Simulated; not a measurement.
# Formation energy and levels of the substitutional impurity Zr_B in BP (F-43m)

Aim: at which Fermi levels does Zr_B in BP (F-43m) change its charge? The model is a cell of 54 host atoms with 1 B taken out and 1 Zr put in.

Main program and level: unnamed code; place-levels on r2SCAN runs: charge-transition levels and formation energies with image-charge correction and potential alignment at the atomic sites; PAW set soft_1.

## 1. The structure

The cell holds 54 atoms: 26 B, 27 P and 1 Zr. Cell: a = 9.623 Å, b = 9.623 Å, c = 9.623 Å, α = 60.0°, β = 60.0°, γ = 60.0°. It derives from BP (space group F-43m). Nearest the centre at fractional (0.667, 0.333, 0.667): Zr47 at 0.00 Å, P22 at 1.96 Å, P40 at 1.96 Å, P24 at 1.96 Å, P28 at 1.96 Å, B41 at 3.21 Å, B35 at 3.21 Å, B29 at 3.21 Å.

Screening for the image-charge correction: ε∞ = 9.31, ε0 = 9.42, computed on the host (DFPT, PBEsol, on the r2SCAN cell), and a cell off the functional's own equilibrium shifts the ionic part.

The cell's shortest repeat is 9.6 Å.

## 2. Charge states

Levels follow from differences of total energies between charge states, each relaxed by itself.

Each atom starts 0.05 Å or so off its site in a random direction: a symmetric start keeps its symmetry, and would miss off-centre moves and Jahn–Teller distortions. Forces are taken on a 2×2×2 shifted mesh. The cell holds 1 electron more than the neutral one, with a uniform background that keeps it neutral on the whole.

The sampling was tested on the host first: at the k-points planned (1x1x1 shifted 0.25 0.25 0.25) its energy lies 0.152 eV an atom from the dense-mesh value, so the final energies take a denser sampling.

One of the inputs; charge, spin and start change from state to state.

The input, qm1.relax/input.yaml:

```yaml
crystal:
  lattice:
    - [0.0, 6.80455623, 6.80455623]
    - [6.80455623, 0.0, 6.80455623]
    - [6.80455623, 6.80455623, 0.0]
  atoms:
    - { symbol: B, position: [0.0, 0.0, 0.0] }
    - { symbol: P, position: [0.25, 0.25, 0.25] }
[... 2 atom lines left out ...]
    - { symbol: B, position: [0.0, 0.0, 0.66666667] }
    - { symbol: P, position: [0.25, 0.25, 0.91666667] }
[... 2 atom lines left out ...]
    - { symbol: B, position: [0.0, 0.33333333, 0.33333333] }
    - { symbol: P, position: [0.25, 0.58333333, 0.58333333] }
    - { symbol: B, position: [0.0, 0.33333333, 0.66666667] }
[... 10 atom lines left out ...]
    - { symbol: P, position: [0.58333333, 0.25, 0.58333333] }
[... 1 atom line left out ...]
    - { symbol: P, position: [0.58333333, 0.25, 0.91666667] }
    - { symbol: B, position: [0.33333333, 0.33333333, 0.0] }
    - { symbol: P, position: [0.58333333, 0.58333333, 0.25] }
[... 1 atom line left out ...]
    - { symbol: P, position: [0.58333333, 0.58333333, 0.58333333] }
    - { symbol: B, position: [0.33333333, 0.33333333, 0.66666667] }
[... 5 atom lines left out ...]
    - { symbol: B, position: [0.33333333, 0.66666667, 0.66666667] }
[... 1 atom line left out ...]
    - { symbol: B, position: [0.66666667, 0.0, 0.0] }
[... 2 atom lines left out ...]
    - { symbol: P, position: [0.91666667, 0.25, 0.58333333] }
    - { symbol: B, position: [0.66666667, 0.0, 0.66666667] }
[... 1 atom line left out ...]
    - { symbol: B, position: [0.66666667, 0.33333333, 0.0] }
[... 1 atom line left out ...]
    - { symbol: B, position: [0.66666667, 0.33333333, 0.33333333] }
[... 1 atom line left out ...]
    - { symbol: Zr, position: [0.66666667, 0.33333333, 0.66666667] }
[... 3 atom lines left out ...]
    - { symbol: B, position: [0.66666667, 0.66666667, 0.33333333] }
[... 1 atom line left out ...]
    - { symbol: B, position: [0.66666667, 0.66666667, 0.66666667] }
    - { symbol: P, position: [0.91666667, 0.91666667, 0.91666667] }
  host:
    repeats: [3, 3, 3]
    atoms:
      - { symbol: B, position: [0.0, 0.0, 0.0] }
      - { symbol: P, position: [0.75, 0.75, 0.75] }
total_charge: -1
basis:
  ecutwfc: 500
  xc_grid: 2
hamiltonian:
  xc: r2scan
  pseudopotentials: { kind: paw, paw: { folder: soft_1 } }
kpoints:
  mp_grid: { grid: [2, 2, 2], shift: [0.5, 0.5, 0.5] }
scf:
  occupations: { method: fixed }
  max_iter: 80
output:
  forces: true
  charged_corrections:
    epsilon: 9.31
    static_epsilon: 9.42
    defect_position: [0.666667, 0.333333, 0.666667]
relax:
  f_tol: 0.02
  max_steps: 80
  random_displacement: { amplitude: 0.05, seed: 9620 }
checkpoint:
  write: "../qm1.relax.run"
  compress: false
  write_wavefunctions: true
  write_every: 100000
```

The run is started by

```
dft run input.yaml --threads 4 --pin off --max-ram 7536MiB --backend cpu --events-out ev --progress --plain --runs-dir out
```

The run of this state that the levels use, under r2SCAN:

The input, qm1.point/input.yaml:

```yaml
crystal:
  checkpoint: "../qm1.relax.run"
  host: checkpoint
total_charge: -1
basis:
  ecutwfc: 500
  xc_grid: 2
hamiltonian:
  xc: r2scan
  pseudopotentials: { kind: paw, paw: { folder: soft_1 } }
kpoints:
  mp_grid: { grid: [2, 2, 2], shift: [0.5, 0.5, 0.5] }
scf:
  occupations: { method: fixed }
  max_iter: 80
output:
  forces: true
  eigenvalues: true
  charged_corrections:
    epsilon: 9.31
    static_epsilon: 9.42
    defect_position: [0.666667, 0.333333, 0.666667]
  eigenstates: { localisation: true }
  populations: true
  band_densities: [{ bands: [v1, v1] }, { bands: [c1, c1] }]
  write_density: true
  write_potential: true
  volumetric_format: npy
checkpoint:
  read: "../qm1.relax.run"
  write: "../qm1.point.run"
  compress: false
  write_wavefunctions: false
  write_every: 100000
```

Relaxations under r2SCAN at a 2×2×2 shifted mesh; times on 4 threads of Arm Neoverse V1, shared host:

```
charge  moment (μB)  occupations    outcome  steps  largest displacement against the far atoms (Å)     time
    −1            0        fixed  converged     10                                            1.07  4.9 min
     0            1        fixed  converged     25                                            1.04   28 min
    +1            0        fixed  converged     17                                            0.94  7.1 min
    −1            2        fixed  converged     14                                            1.06   16 min
```

Single points under r2SCAN at a 2×2×2 shifted mesh; times on 4 threads of Arm Neoverse V1, shared host:

```
charge  moment (μB)  occupations    outcome  time
    −1            0        fixed  converged  29 s
     0            1        fixed  converged  65 s
    +1            0        fixed  converged  29 s
    −1            2        fixed  converged  61 s
```

Distances (Å) from Zr47 to the nearest atoms after relaxation with r2SCAN:

```
charge  moment (μB)      1.      2.      3.      4.      5.      6.
    −1            0  P 2.29  P 2.45  P 2.45  P 2.45  B 2.72  B 2.72
    −1            2  P 2.32  P 2.41  P 2.46  P 2.46  B 2.70  B 2.71
     0            1  P 2.31  P 2.31  P 2.32  B 2.52  B 2.52  B 2.54
    +1            0  P 2.31  P 2.31  P 2.31  B 2.58  B 2.58  B 2.58
```

## 3. place-levels, r2SCAN

A charged cell interacts with its images and the background, and its potential has another zero than the host's. place-levels removes the first by a point-charge model, screened by the static dielectric constant since the ions have relaxed around the charge, and the second by comparing potentials at atoms far from the defect.

The host is a run of the defect-free crystal in the same cutoffs, grids and k-points, so that basis and sampling errors cancel in part in the differences. The host is run in a cell of 2 atoms on a matching mesh. Its band edges are searched through the zone by a band path, so the gap is smaller than, or equal to, that on the mesh. Chemical potentials are energies per atom of B (alpha-rhombohedral (B12)) and Zr (hcp), run with the same functional and cutoff.

The input, levels.point.yaml:

```yaml
host:
  run: host.point.run
states: [qm1.point.run, q0_M1.point.run, qp1.point.run, qm1_M2.point.run]
geometry_from:
  qm1.point.run: qm1.relax.run
  q0_M1.point.run: q0_M1.relax.run
  qp1.point.run: qp1.relax.run
  qm1_M2.point.run: qm1_M2.relax.run
  host.point.run: host.relax.run
chemical_potentials:
  B:
    energy: -156.554104
    dataset: <sha256 of the dataset>
  Zr:
    energy: -4195.051571
    dataset: "<sha256 of the dataset>"
epsilon: 9.31
static_epsilon: 9.42
vertical:
  - { from: qm1.point.run, to: qm1.point_neutral.run }
  - { from: qp1.point.run, to: qp1.point_neutral.run }
  - { from: qm1_M2.point.run, to: qm1_M2.point_neutral.run }
```

The run is started by

```
dft place-levels levels.point.yaml -- --threads 4 --pin off --max-ram 7536MiB
```

Numbers of over 12 decimals in the logs are rounded to 6 here.

Output:

```text
[... repeated set-up lines and file paths are left out, and long positions are rounded to six places ...]
(+1/0) 1.368 eV above the valence edge, 0.039 eV under the conduction edge
(0/-1) 1.477 eV above the valence edge, in the conduction band
formation energy of charge +1: +4.311 eV with the Fermi level at the valence edge
formation energy of charge 0: +5.680 eV with the Fermi level at the valence edge
formation energy of charge -1: +7.157 eV with the Fermi level at the valence edge
vertical -1 to 0: no energy, since no alignment is typed
  the change from vertical[0].from (qm1.point.run) to vertical[0].to (qm1.point_neutral.run): by its potential at epsilon 9.31 it stands at 0.620 0.288 0.621, with an rms radius of about 2.6 Å (1.5 1.5 1.5 Å across the planes of the cell's vectors); [...]
vertical +1 to 0: no energy, since no alignment is typed
  the change from vertical[1].from (qp1.point.run) to vertical[1].to (qp1.point_neutral.run): by its potential at epsilon 9.31 it stands at 0.679 0.345 0.555, with an rms radius of about 3.8 Å (2.4 2.4 1.8 Å across the planes of the cell's vectors); [...]
vertical -1 to 0: no energy, since no alignment is typed
  the change from vertical[2].from (qm1_M2.point.run) to vertical[2].to (qm1_M2.point_neutral.run): by its potential at epsilon 9.31 it stands at 0.642 0.285 0.618, with an rms radius of about 2.1 Å (0.9 1.3 1.3 Å across the planes of the cell's vectors); [...]
  edges by r2scan, gap 1.407 eV; the host is sampled to repeats of 19.25 Å
  the defect's cells are sampled to repeats of 19.25 Å, like sampling
  charge +1: -28794.0062 eV with its correction of +0.632 eV, at epsilon 9.42, aligned at sites: +0.3740 eV, mean over 19 atomic sites at or beyond 4.81 Å from the defect at [0.6667, 0.3333, 0.6667], with +0.000000 for the charge's moments and without [...]
  charge 0: +0.000 eV for its dipole among its images, +0.000 omitted
  charge -1: -28772.7017 eV with its correction of -0.234 eV, at epsilon 9.42, aligned at sites: +0.4919 eV, mean over 19 atomic sites at or beyond 4.81 Å from the defect at [0.6667, 0.3333, 0.6667], with +0.000000 for the charge's moments and without [...]
  charge -1: states[3] (qm1_M2.point.run) stands 0.388 eV higher, with a moment of 2.00 μB against 0.00
  of states[2] (qp1.point.run): it parts from the run at its places by a charge that spreads by about 2.4 Å along one vector (1.4 Å or more is wide), by its potential at epsilon 9.31, taken for that of held ions (one typed too small widens it), where the cell [...]
  of states[1] (q0_M1.point.run): band_overlap_at_count; stability_check_not_made; of the run under geometry_from: band_overlap_at_count
  of states[0] (qm1.point.run): it parts from the run at its places by a charge that spreads by about 1.5 Å along one vector (1.4 Å or more is wide), by its potential at epsilon 9.31, taken for that of held ions (one typed too small widens it), where the cell [...]
  of states[3] (qm1_M2.point.run): its alignment with the host at atomic sites is doubtful: the mean over the far sites moves by +0.0690 eV from their farther parts to their nearer, more than 0.05 eV. [...]
  of vertical[0].from (qm1.point.run): it parts from the run at its places by a charge that spreads by about 1.5 Å along one vector (1.4 Å or more is wide), by its potential at epsilon 9.31, taken for that of held ions (one typed too small widens it), where [...]
  of vertical[0].to (qm1.point_neutral.run): stability_check_not_made
  of vertical[1].from (qp1.point.run): it parts from the run at its places by a charge that spreads by about 2.4 Å along one vector (1.4 Å or more is wide), by its potential at epsilon 9.31, taken for that of held ions (one typed too small widens it), where [...]
  of vertical[1].to (qp1.point_neutral.run): band_overlap_at_count; stability_check_not_made
  of vertical[2].from (qm1_M2.point.run): its moments are held at its close (magnetization.spin_locking), by a field of 0.085 eV a Bohr magneton, and its energy and levels are of the state that this holds: a run that lets them go can end lower; [...]
  of vertical[2].to (qm1_M2.point_neutral.run): it set out from the moments of a save, which an earlier run chose (saved_moments_taken); stability_check_not_made
```

It took 0.48 s on 4 threads of Arm Neoverse V1, shared host.

Levels between the charges placed, in eV above the valence top:

```
        gap (eV)  (+1/0)  (0/−1)
r2SCAN      1.41    1.37    1.48
```

Corrections by state:

```
charge  moment (μB)  image terms and alignment (eV)  band filling (eV)  ε used  over the lowest of its charge, as the program ranks them, band filling apart (eV)
    +1          0.0                           0.632                  -    9.42                                                                              0.000
     0          1.0                           0.000                  -       -                                                                              0.000
    −1          0.0                          -0.234                  -    9.42                                                                              0.000
    −1          2.0                          -0.219                  -    9.42                                                                              0.388
```

The charged structures listed were also run neutral, and place-levels reads from each pair, by the potential or the spins, how wide the charge is by which they differ; that can be the carrier of either run.

```
charge  rms radius (Å)  spread where it is widest against the cell (Å)  wide from (Å)  reading
    +1             3.8                                            2.38           1.36     wide
    −1             2.6                                            1.53           1.36     wide
```

The neutral runs of these pairs need not share the spin of the lowest neutral state, and very wide values only mean spread over the cell.

From the program's caveats on the states, each cut to its opening words:

- charge +1: it parts from the run at its places by a charge that spreads by about 2.4 Å along one vector (1.4 Å or more is wide), by its potential at epsilon 9.31, taken [...]
- charge 0 (1 μB), −1 (2 μB): filled levels lie above empty ones at the fixed electron count
- charge 0 (1 μB), −1 (2 μB): flagged: stability check not made
- charge −1: it parts from the run at its places by a charge that spreads by about 1.5 Å along one vector (1.4 Å or more is wide), by its potential at epsilon 9.31, taken [...]
- charge −1 (2 μB): its alignment with the host at atomic sites is doubtful: the mean over the far sites moves by +0.0690 eV from their farther parts to their nearer, more than [...]
- charge −1 (2 μB): its moments are held at its close (magnetization.spin_locking), by a field of 0.085 eV a Bohr magneton, and its energy and levels are of the state that this [...]

Chemical potentials of the elements' reference phases, run alike. Formation energy by charge state (elemental references; gap 1.41 eV):

```
charge  at valence top (eV)  at conduction bottom (eV)  correction included (eV)
    +1                 4.31                       5.72                      0.63
     0                 5.68                       5.68                      0.00
    −1                 7.16                       5.75                     -0.23
```

(Fermi level (eV), lowest formation energy (eV)): (0.00, 4.31), (0.13, 4.44), (0.26, 4.57), (0.38, 4.69), (0.51, 4.82), (0.64, 4.95), (0.77, 5.08), (0.90, 5.21), (1.02, 5.33), (1.15, 5.46), (1.28, 5.59), (1.41, 5.68)

## 4. Results

```yaml
gap_of_the_host: 1.41 eV (r2SCAN)
level_plus_1_over_0: 1.37 eV above the valence top
level_0_minus_1: 1.48 eV above the valence top, past the conduction bottom
lowest_of_the_charges_placed_just_above_the_valence_top_0p02_ev: +1
lowest_of_the_charges_placed_just_below_the_conduction_bottom_0p02_ev: 0
lowest_formation_energy_at_mid_gap_of_the_charges_run_elemental_references: 5.01 eV
```

**Reading.** Of the charges placed (−1, 0 and +1), the lowest changes at 1.37 eV (+1/0) above the valence top, in a gap of 1.41 eV. (+1/0) lies nearer to a band edge than the share of the finite-size correction in it (0.63 eV), and that correction holds for a localised charge alone. (+1/0) and (0/−1) lie 0.04 and 0.07 eV from a band edge, less than the doubt on such levels. Charges above +1 were not placed, so these runs say nothing of levels that involve them. States placed: +1 at 0 μB; 0 at 1 μB; −1 at 0 μB and 2 μB. Other spin states or structures, where not listed, weren't placed. At charge 0 and +1 the atom put in ends up to 1.0 Å from its starting place, so the name tells the start alone and the levels can join different sites. Zr is taken at its element; compounds, which aren't counted here, bound the chemical potentials and would shift these formation energies. The program doubts the alignment of potentials for at least one state, a sign that the cell is small. Limits: r2SCAN makes the gap too small and tends to spread out bound carriers.

[Logs are printed without paths, hosts, clocks, repeated set-up lines and the standing remarks that a program may print on its own settings, such as how far it seeks lower states.]

[Hosts, paths, dates, database ids (printed as entryN), source tags and the programs' standing remarks are cut or masked in the printed files.]

[Where a table of states has a column of steps, it counts the stored structures, which are thinned; the runs took as many ionic steps or more.]

[A defect's name tells the site on which it was built; relaxed atoms can leave that site.]

[For some hosts the program warned that the k-mesh of the response run may be too coarse for force constants and the static dielectric constant; such warnings are not shown here.]
